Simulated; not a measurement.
# Sensitivity of the G0W0 gap of GaSe (layers cut from the bulk crystal)

A base run on GaSe (layers cut from the bulk crystal), then changed inputs.

Method: G0W0 on PBE, plane waves, PAW.

### 1. Set-up

The cell holds 4 atoms: 2 Se and 2 Ga. Cell: a = 3.773 Å, b = 3.773 Å, c = 32.800 Å, α = 90.0°, β = 90.0°, γ = 120.0°. It derives from GaSe. Vacuum lies along c.

Structure file:

```cif
data_structure
_symmetry_space_group_name_H-M 'P 1'
_symmetry_Int_Tables_number 1
_cell_length_a 3.7727
_cell_length_b 3.7727
_cell_length_c 32.8000
_cell_angle_alpha 90.000
_cell_angle_beta 90.000
_cell_angle_gamma 120.000
_cell_volume 404.31
loop_
_atom_site_label
_atom_site_type_symbol
_atom_site_fract_x
_atom_site_fract_y
_atom_site_fract_z
_atom_site_occupancy
Se1 Se 0.00000 0.00000 0.42674 1
Ga2 Ga 0.33333 0.66667 0.46272 1
Ga3 Ga 0.33333 0.66667 0.53728 1
Se4 Se 0.00000 0.00000 0.57326 1
```

The structure was relaxed with PBE-D3(BJ). The runs that relaxed it are not among those shown. The default PAW set here is soft_2. Its files were made with PBE. The Coulomb interaction is cut off across the vacuum.

### 2. The base run: 6×6×1 mesh, 305 empty bands, screening to 48 eV

Now the one-shot GW correction: screening in the RPA, then the self-energy of the levels asked for.

input.yaml

```yaml
crystal:
  lattice:
    - [3.7727289166, 0.0, 0.0]
    - [-1.8863644583, 3.2672790834, 0.0]
    - [0.0, 0.0, 32.8]
  atoms:
    - { symbol: Se, position: [0.0, 0.0, 0.426744837] }
    - { symbol: Ga, position: [0.3333333333, 0.6666666667, 0.4627196922] }
    - { symbol: Ga, position: [0.3333333333, 0.6666666667, 0.5372802721] }
    - { symbol: Se, position: [0.0, 0.0, 0.573255163] }
  periodic: [true, true, false]
kpoints:
  mp_grid: { grid: [6, 6, 1] }
hamiltonian:
  xc: pbe
scf:
  occupations: { method: fixed }
gw:
  n_empty_bands: 305
  ecut_chi: 48.0
  qp_bands: [v2, c2]
  qp_kpoints: band_edges
  screening: { model: contour_deformation }
```

Launch:

```console
> dft run input.yaml --threads 3 --pin off --max-ram 92160MiB --backend cuda --events-out ev --progress --plain --runs-dir out --devices 1 --max-vram 13GiB
```

Numbers of over 12 decimals in the logs are rounded to 6 here.

What it wrote:

```text
GPUs: using 1 of 1 available (devices: 1).
Engine: dft, x86_64-unknown-linux-gnu
Pseudopotentials: kind: paw
Pseudopotential: Se, paw, valence charge 16, recommended cutoff 420 eV (normal), Se.paw
Pseudopotential: Ga, paw, valence charge 13, recommended cutoff 420 eV (normal), Ga.paw
Functional definition: PBE
  parameter kappa = 0.804
  parameter beta = 0.066725
  exchange = pbe_x(kappa = kappa, mu = beta*pi^2/3)
  correlation = pbe_c(beta = beta)
device memory: the entry about to start is reckoned to put 3.9 GiB on a device that reports 38.1 GiB free (of which the cap on the GPU budget leaves the run 13.0 GiB)
GPU FFT provider: cuFFT
GPU libraries: cuBLAS 13.8.2, cuFFT 12.4.0, cuSOLVER 12.3.4
Crystal: 4 atoms, lattice volume = 404.311 Å³
Basis set: ecut = 420 eV, 7921 PW (Γ)
Bands: 35, of which v1, the nominal top of the filled ones, is band 29 counted from 1 (28 counted from 0)
Symmetry: 12 space group operations
Space group: P-6m2 (ITA 187), of the structure as read, at distance tolerance 7.4e-5 Å
k-points: 7 of 36 (time reversal used)
Non-local potential: Se, projectors of the file, l = 0: 2, l = 1: 2, l = 2: 3, l = 3: 1
Non-local potential: Ga, projectors of the file, l = 0: 2, l = 1: 2, l = 2: 3, l = 3: 1
PAW form: soft (Blöchl's): semilocal exchange-correlation on the pseudo side does not see the compensation charge
PAW one-centre angular grid: Se, 590 points (default); XC on 64 Gauss nodes
PAW one-centre angular grid: Ga, 590 points (default); XC on 64 Gauss nodes
Initial density: superposition of atomic densities (neutral atoms: chi_scale 0, normalization atom), corrected by the library's trained network
Initial wavefunctions: pseudopotential atomic-orbital guess
GPU buffer pool allocated for 164025 grid points (all kernels)
GPU transforms: local potential and band sums: pruned to the plane-wave sphere, on 25×25×225
Functional: x = pbe(κ = 0.804, μ = 0.219515), c = pbe(β = 0.066725)
SCF iter   1: F=—  HF=-18506.550534 eV  |F-HF|=—  |Δ(HF+E_count)|=         —  Δρ=8.48e-4  dr2=2.64e-3  ethr=1.77e-3  ⟨swp⟩=6.4  Hψ=957  notcnv=0  defer=27
preconditioner: auto → Resta (q_TF=auto, 1.974 Å⁻¹)  ε∞=1.6  [insulator: Δε(μ)=2.052 eV  Ē_g=14.477 eV  n_scr=50 (ndim 8)  ℏωp=11.4 eV  f_vac=0.745  ε∞_Penn≈1.6  vacuum switching on, ρ_ref=1.5e-2 e/Å³]
SCF iter   2: F=—  HF=-18506.547557 eV  |F-HF|=—  |Δ(HF+E_count)|=   2.98e-3  Δρ=3.88e-4  dr2=5.34e-4  ethr=4.55e-6  ⟨swp⟩=4.3  Hψ=703  notcnv=0  defer=28
SCF iter   3: F=—  HF=-18506.547853 eV  |F-HF|=—  |Δ(HF+E_count)|=   2.96e-4  Δρ=1.68e-4  dr2=3.50e-4  ethr=9.21e-7  ⟨swp⟩=2.0  Hψ=384  notcnv=0  defer=28
SCF iter   4: F=—  HF=-18506.547795 eV  |F-HF|=—  |Δ(HF+E_count)|=   5.78e-5  Δρ=4.71e-5  dr2=1.61e-5  ethr=6.04e-7  ⟨swp⟩=2.9  Hψ=411  notcnv=0  defer=28
[...]
NSCF: frozen V_eff on 7 k-points
G₀W₀ screening: q 1/7
[... further progress lines ...]
SCF converged after 7 iterations
Free energy (F): -18506.547802 eV
Harris-Foulkes:  -18506.547802 eV  (|F-HF|=2.05e-8)
Internal energy: -18506.547802 eV  (E = F + TS)
E sigma→0 (E₀):  -18506.547802 eV
Fermi energy:    -5.837426 eV
--- Per-component energies (eV) ---
  E_band       = -1646.857589
  E_kinetic    = 467.344245
  E_local      = -154455.738719  (includes V_loc(G=0)·N_el)
  E_nonlocal   = -342.243627
  E_hartree    = 76689.587676
  E_xc         = -346.000690
  E_vxc        = -311.397644  (∫ρ·V_xc dr)
  E_paw        = -7799.937256  (= ΣΔE_a)
  E_vpaw       = -383.995460  (= ΣTr[D̂ρ^β])
  E_aug_tail   = -0.001392  (compensation charges beyond the density's cutoff)
  E_ewald      = 67280.441962
  E_smearing   = -0.000000  (= −TS)
  E_closure    = 0.000000  (closes the sum)
  Σ components = -18506.547802   (vs F -18506.547802, Δ=0.00e0)
--- Band table (eV; the first three rows and the last of 7) ---
  k-point 0: bands = [... 25 lower, -6.3529, -6.2277, -6.2277, -5.9248, -3.7894, -2.8106, -1.0246 (-1.0246°), -1.0246 (-1.0246°), ... 2 higher]
  k-point 1: bands = [... 25 lower, -7.5871, -6.7645, -6.5918, -5.8374, -2.7248, -2.4363, -1.0632 (-1.0632°), -0.6245 (-0.6245°), ... 2 higher]
  k-point 2: bands = [... 25 lower, -7.7914, -7.4075, -7.1777, -6.3637, -3.3198, -3.0769, -0.9481, -0.8616, ... 2 higher]
  k-point 6: bands = [... 25 lower, -9.2188, -7.9005, -7.3554, -7.1994, -3.2192, -2.4587, -1.1268, -0.2857, ... 2 higher]
  ° read free of the cell's end (the report's vacuum.weakly_bound_levels)
--- G₀W₀: contour deformation, 6 samples at zero and on the imaginary axis and 2 off it, 36 q-points, 305 empty bands' worth ---
  eigenvalues of the whole cell's RPA ε∞ on this k-mesh (on a slab, of 1 + 4πα/V) = 1.1998, 2.8481, 2.8481; static W/v taken at q = 0 is 0.533577
  gw.qp_kpoints: band_edges: 7 of 7 stored k-points solved, in 1 pass; an edge of the gap read off the rows below is read off those points alone
    ik  band        ε_KS         Σx   Σc(E_QP)       V_xc       Z   E_QP_lin       E_QP  E_QP is
     0    28     -6.2277   -18.2913     1.8468   -16.0035  0.7555    -6.6727    -6.6687  root
     0    29     -5.9248   -15.6468     1.5242   -13.5592  0.7582    -6.4947    -6.4881  root
     0    30     -3.7894   -10.1221    -2.9597   -13.9678  0.7817    -2.8891    -2.9035  root
     0    31     -2.8106    -8.8853    -3.4371   -13.1739  0.7797    -1.9435    -1.9591  root
     1    28     -6.5918   -18.0382     1.9335   -15.6237  0.7520    -7.0778    -7.0728  root
     1    29     -5.8374   -16.0128     1.5477   -13.9245  0.7586    -6.3840    -6.3781  root
     1    30     -2.7248   -10.5995    -3.1807   -14.7625  0.7695    -1.7204    -1.7425  root
     1    31     -2.4363    -7.6180    -3.4865   -11.8060  0.7751    -1.7239    -1.7349  root
[...]
6    28     -7.3554   -15.5531     1.8107   -13.1383  0.7487    -7.9686    -7.9595  root
     6    29     -7.1994   -17.1941     2.3652   -14.2444  0.7303    -7.7945    -7.7838  root
     6    30     -3.2192    -7.0505    -3.1235   -10.5905  0.7785    -2.7994    -2.8026  root
     6    31     -2.4587   -10.0659    -3.3492   -14.4081  0.7658    -1.4419    -1.4657  root
```

Wall time 33 s (1 × NVIDIA H100 80GB HBM3 (shared by 6 runs) with 3 threads of AMD EPYC 7R13 (Zen 3), shared host); peak memory 1.6 GiB; 43 s of CPU time.

In the SCF lines HF is the Harris–Foulkes energy and dr2 the Hartree energy of the density residual, in eV; the loop may stop once dr2 is under the threshold and the program's other checks hold. Hψ counts applications of the Hamiltonian.

This step gave:

* bands summed: 334
* plane waves in the screening matrix: 301
* q-points in the mesh: 36
* G0W0 gap on the mesh: 3.457 eV
* k of the valence top: 0, 0.1667, 0
* k of the conduction bottom: 0, -0.5, 0
* starting gap on the mesh: 2.048 eV
* Z at the valence top: 0.7586
* Z at the conduction bottom: 0.7788
* least direct G0W0 gap on the computed points: 3.585 eV

The gap on the mesh goes from 2.05 eV to 3.46 eV, a correction of +1.41 eV, though a band edge has moved to another state.

### 3. Variant: frequency model

input.yaml: that of step 2 with these lines changed.

```diff
@@ -22,2 +22,2 @@
   qp_kpoints: band_edges
-  screening: { model: contour_deformation }
+  screening: { model: godby_needs }
```

What it wrote:

```text
GPUs: using 1 of 1 available (devices: 1).
[...]
GPU FFT provider: cuFFT
GPU libraries: cuBLAS 13.8.2, cuFFT 12.4.0, cuSOLVER 12.3.4
Crystal: 4 atoms, lattice volume = 404.311 Å³
Basis set: ecut = 420 eV, 7921 PW (Γ)
Bands: 35, of which v1, the nominal top of the filled ones, is band 29 counted from 1 (28 counted from 0)
Symmetry: 12 space group operations
[...]
k-points: 7 of 36 (time reversal used)
[...]
GPU buffer pool allocated for 164025 grid points (all kernels)
[...]
SCF iter   1: F=—  HF=-18506.550534 eV  |F-HF|=—  |Δ(HF+E_count)|=         —  Δρ=8.48e-4  dr2=2.64e-3  ethr=1.77e-3  ⟨swp⟩=6.4  Hψ=957  notcnv=0  defer=27
[...]
SCF iter   7: F=-18506.547802 eV  HF=-18506.547802 eV  |F-HF|=2.05e-8  |Δ(HF+E_count)|=   5.32e-7  Δρ=1.25e-6  dr2=5.22e-9  ethr=1.72e-10  ⟨swp⟩=16.6  Hψ=1217  notcnv=0
SCF 1 converged in 7 iterations: F = -18506.547802 eV  dr2 = 5.22e-9
[...]
NSCF: frozen V_eff on 7 k-points
[...]
G₀W₀ screening: q 1/7
[... further progress lines ...]
SCF converged after 7 iterations
Free energy (F): -18506.547802 eV
[...]
Internal energy: -18506.547802 eV  (E = F + TS)
E sigma→0 (E₀):  -18506.547802 eV
Fermi energy:    -5.837426 eV
[...]
--- Band table (eV; the first three rows and the last of 7) ---
  k-point 0: bands = [... 25 lower, -6.3529, -6.2277, -6.2277, -5.9248, -3.7894, -2.8106, -1.0246 (-1.0246°), -1.0246 (-1.0246°), ... 2 higher]
  k-point 1: bands = [... 25 lower, -7.5871, -6.7645, -6.5918, -5.8374, -2.7248, -2.4363, -1.0632 (-1.0632°), -0.6245 (-0.6245°), ... 2 higher]
  k-point 2: bands = [... 25 lower, -7.7914, -7.4075, -7.1777, -6.3637, -3.3198, -3.0769, -0.9481, -0.8616, ... 2 higher]
  k-point 6: bands = [... 25 lower, -9.2188, -7.9005, -7.3554, -7.1994, -3.2192, -2.4587, -1.1268, -0.2857, ... 2 higher]
  ° read free of the cell's end (the report's vacuum.weakly_bound_levels)
--- G₀W₀: ω_p = 30.6555 eV, 36 q-points, 305 empty bands' worth ---
[...]
GN-PPA: 1433412/3370213 pairs with Re ω̃² < 0 across q-mesh
[...]
0    28     -6.2277   -18.2913     1.8282   -16.0035  0.7863    -6.6891    -6.6873  root
     0    29     -5.9248   -15.6468     1.4692   -13.5592  0.7920    -6.5464    -6.5431  root
     0    30     -3.7894   -10.1221    -2.9490   -13.9678  0.8059    -2.8865    -2.8927  root
     0    31     -2.8106    -8.8853    -3.4393   -13.1739  0.8049    -1.9551    -1.9613  root
     1    28     -6.5918   -18.0382     1.9048   -15.6237  0.7847    -7.1039    -7.1015  root
     1    29     -5.8374   -16.0128     1.4982   -13.9245  0.7915    -6.4305    -6.4276  root
     1    30     -2.7248   -10.5995    -3.1406   -14.7625  0.7982    -1.6931    -1.7024  root
     1    31     -2.4363    -7.6180    -3.4915   -11.8060  0.8046    -1.7357    -1.7399  root
[...]
6    28     -7.3554   -15.5531     1.7167   -13.1383  0.7880    -8.0568    -8.0535  root
     6    29     -7.1994   -17.1941     2.2930   -14.2444  0.7769    -7.8609    -7.8560  root
     6    30     -3.2192    -7.0505    -3.1582   -10.5905  0.8069    -2.8362    -2.8374  root
     6    31     -2.4587   -10.0659    -3.3094   -14.4081  0.7963    -1.4166    -1.4259  root
```

Elapsed: 30 s, on 1 × NVIDIA H100 80GB HBM3 (shared by 6 runs) with 3 threads; peak memory 1.9 GiB; 52 s of CPU time.

The G0W0 gap on the mesh is 3.484 eV.

Against the base:

| setting | base | variant |
| --- | --- | --- |
| frequency model | contour deformation | plasmon pole |

| quantity | variant | base |
| --- | --- | --- |
| starting gap on the mesh | 2.048 | 2.048 |
| G0W0 gap on the mesh | 3.484 | 3.457 |
| least direct G0W0 gap on the computed points | 3.650 | 3.585 |
| Z at the valence top | 0.792 | 0.759 |
| Z at the conduction bottom | 0.806 | 0.779 |

### 4. Variant: taller cell

The cell differs from the one that the last finished run ended in (c 32.800 → 44.800 Å).

input.yaml

```yaml
crystal:
  lattice:
    - [3.7727289166, 0.0, 0.0]
    - [-1.8863644583, 3.2672790834, 0.0]
    - [0.0, 0.0, 44.8]
  atoms:
    - { symbol: Se, position: [0.0, 0.0, 0.4463667556] }
    - { symbol: Ga, position: [0.3333333333, 0.6666666667, 0.472705489] }
    - { symbol: Ga, position: [0.3333333333, 0.6666666667, 0.5272944849] }
    - { symbol: Se, position: [0.0, 0.0, 0.5536332444] }
  periodic: [true, true, false]
kpoints:
  mp_grid: { grid: [6, 6, 1] }
hamiltonian:
  xc: pbe
scf:
  occupations: { method: fixed }
gw:
  n_empty_bands: 417
  ecut_chi: 48.0
  qp_bands: [v2, c2]
  qp_kpoints: band_edges
  screening: { model: contour_deformation }
```

What it wrote:

```text
GPUs: using 1 of 1 available (devices: 1).
[...]
GPU FFT provider: cuFFT
GPU libraries: cuBLAS 13.8.2, cuFFT 12.4.0, cuSOLVER 12.3.4
Crystal: 4 atoms, lattice volume = 552.230 Å³
Basis set: ecut = 420 eV, 10829 PW (Γ)
Bands: 35, of which v1, the nominal top of the filled ones, is band 29 counted from 1 (28 counted from 0)
Symmetry: 12 space group operations
[...]
k-points: 7 of 36 (time reversal used)
[...]
GPU buffer pool allocated for 218700 grid points (all kernels)
[...]
SCF iter   1: F=—  HF=-18506.549178 eV  |F-HF|=—  |Δ(HF+E_count)|=         —  Δρ=7.38e-4  dr2=2.77e-3  ethr=1.77e-3  ⟨swp⟩=6.6  Hψ=974  notcnv=0  defer=28
[...]
SCF iter   7: F=-18506.547770 eV  HF=-18506.547770 eV  |F-HF|=2.75e-8  |Δ(HF+E_count)|=   7.34e-7  Δρ=1.19e-6  dr2=6.79e-9  ethr=1.72e-10  ⟨swp⟩=19.1  Hψ=1164  notcnv=0
SCF 1 converged in 7 iterations: F = -18506.547770 eV  dr2 = 6.79e-9
[...]
G₀W₀ screening: q 1/7
[... further progress lines ...]
SCF converged after 7 iterations
Free energy (F): -18506.547770 eV
[...]
Internal energy: -18506.547770 eV  (E = F + TS)
E sigma→0 (E₀):  -18506.547770 eV
Fermi energy:    -5.837404 eV
[...]
--- Band table (eV; the first three rows and the last of 7) ---
  k-point 0: bands = [... 25 lower, -6.3529, -6.2276, -6.2276, -5.9247, -3.7894, -2.8106, -1.0246 (-1.0246°), -1.0246 (-1.0246°), ... 2 higher]
  k-point 1: bands = [... 25 lower, -7.5871, -6.7644, -6.5918, -5.8374, -2.7248, -2.4363, -1.0631 (-1.0631°), -0.6245 (-0.6245°), ... 2 higher]
  k-point 2: bands = [... 25 lower, -7.7914, -7.4075, -7.1777, -6.3637, -3.3197, -3.0768, -0.9480, -0.8616, ... 2 higher]
  k-point 6: bands = [... 25 lower, -9.2187, -7.9004, -7.3554, -7.1994, -3.2192, -2.4587, -1.1268, -0.2856, ... 2 higher]
  ° read free of the cell's end (the report's vacuum.weakly_bound_levels)
[...]
bands read: the sum over 446 bands ends inside a degenerate multiplet in 1 slot, whose members it reads at an even weight; the widest, k=0: bands 446 to 447 (counted from 1) at 1/2 each
[...]
0    28     -6.2276   -18.2913     1.8462   -16.0035  0.7555    -6.6733    -6.6693  root
     0    29     -5.9247   -15.6469     1.5233   -13.5593  0.7582    -6.4956    -6.4890  root
     0    30     -3.7894   -10.1222    -2.9614   -13.9680  0.7817    -2.8908    -2.9051  root
     0    31     -2.8106    -8.8853    -3.4389   -13.1739  0.7797    -1.9454    -1.9609  root
     1    28     -6.5918   -18.0382     1.9329   -15.6237  0.7520    -7.0784    -7.0734  root
     1    29     -5.8374   -16.0129     1.5468   -13.9245  0.7586    -6.3849    -6.3789  root
     1    30     -2.7248   -10.5997    -3.1823   -14.7627  0.7695    -1.7219    -1.7440  root
     1    31     -2.4363    -7.6181    -3.4881   -11.8060  0.7751    -1.7256    -1.7365  root
[...]
6    28     -7.3554   -15.5531     1.8098   -13.1383  0.7487    -7.9696    -7.9604  root
     6    29     -7.1994   -17.1942     2.3648   -14.2445  0.7303    -7.7949    -7.7842  root
     6    30     -3.2192    -7.0505    -3.1250   -10.5905  0.7785    -2.8009    -2.8041  root
     6    31     -2.4587   -10.0659    -3.3508   -14.4082  0.7658    -1.4436    -1.4672  root
```

Wall time 65 s (1 × NVIDIA H100 80GB HBM3 (shared by 6 runs) with 3 threads); peak memory 2 GiB.

The G0W0 gap on the mesh is 3.456 eV.

Against the base:

| setting | base | variant |
| --- | --- | --- |
| empty bands | 305 | 417 |
| cell height (Å) | 32.8 | 44.8 |

| quantity | variant | base |
| --- | --- | --- |
| starting gap on the mesh | 2.048 | 2.048 |
| G0W0 gap on the mesh | 3.456 | 3.457 |
| least direct G0W0 gap on the computed points | 3.584 | 3.585 |
| Z at the valence top | 0.759 | 0.759 |
| Z at the conduction bottom | 0.779 | 0.779 |

### 5. Outcome

```
base            : 3.46 eV, 33 s
frequency model : 3.48 eV, 30 s
taller cell     : 3.46 eV, 65 s
```

In words: Frequency model: the gap moves by +0.03 eV. Taller cell: the gap moves by −0.001 eV. The variant differs from the base in empty bands and cell height together, so the change can't be laid to one of them. All runs here use a coarse mesh and modest cutoffs; they test settings and are not final values. The mesh in the plane is coarse for a sheet; gap and any exciton binding can still move on denser ones. The many-body steps are scalar-relativistic: spin-orbit coupling is not in them.

[Paths, hosts, dates, memory and timing lines, banners, echoed tables and standing remarks are left out of the program output.]

[Logs are printed without paths, hosts, clocks, repeated set-up lines and the standing remarks that a program may print on its own settings, such as how far it seeks lower states.]

[Runs of the session that timed out or met a known fault of the program may be left out.]

[Cells called generated may have been cut or substituted from an entry of the Crystallography Open Database or the Materials Project.]

[Hosts, paths, dates, database ids (printed as entryN), source tags and the programs' standing remarks are cut or masked in the printed files.]
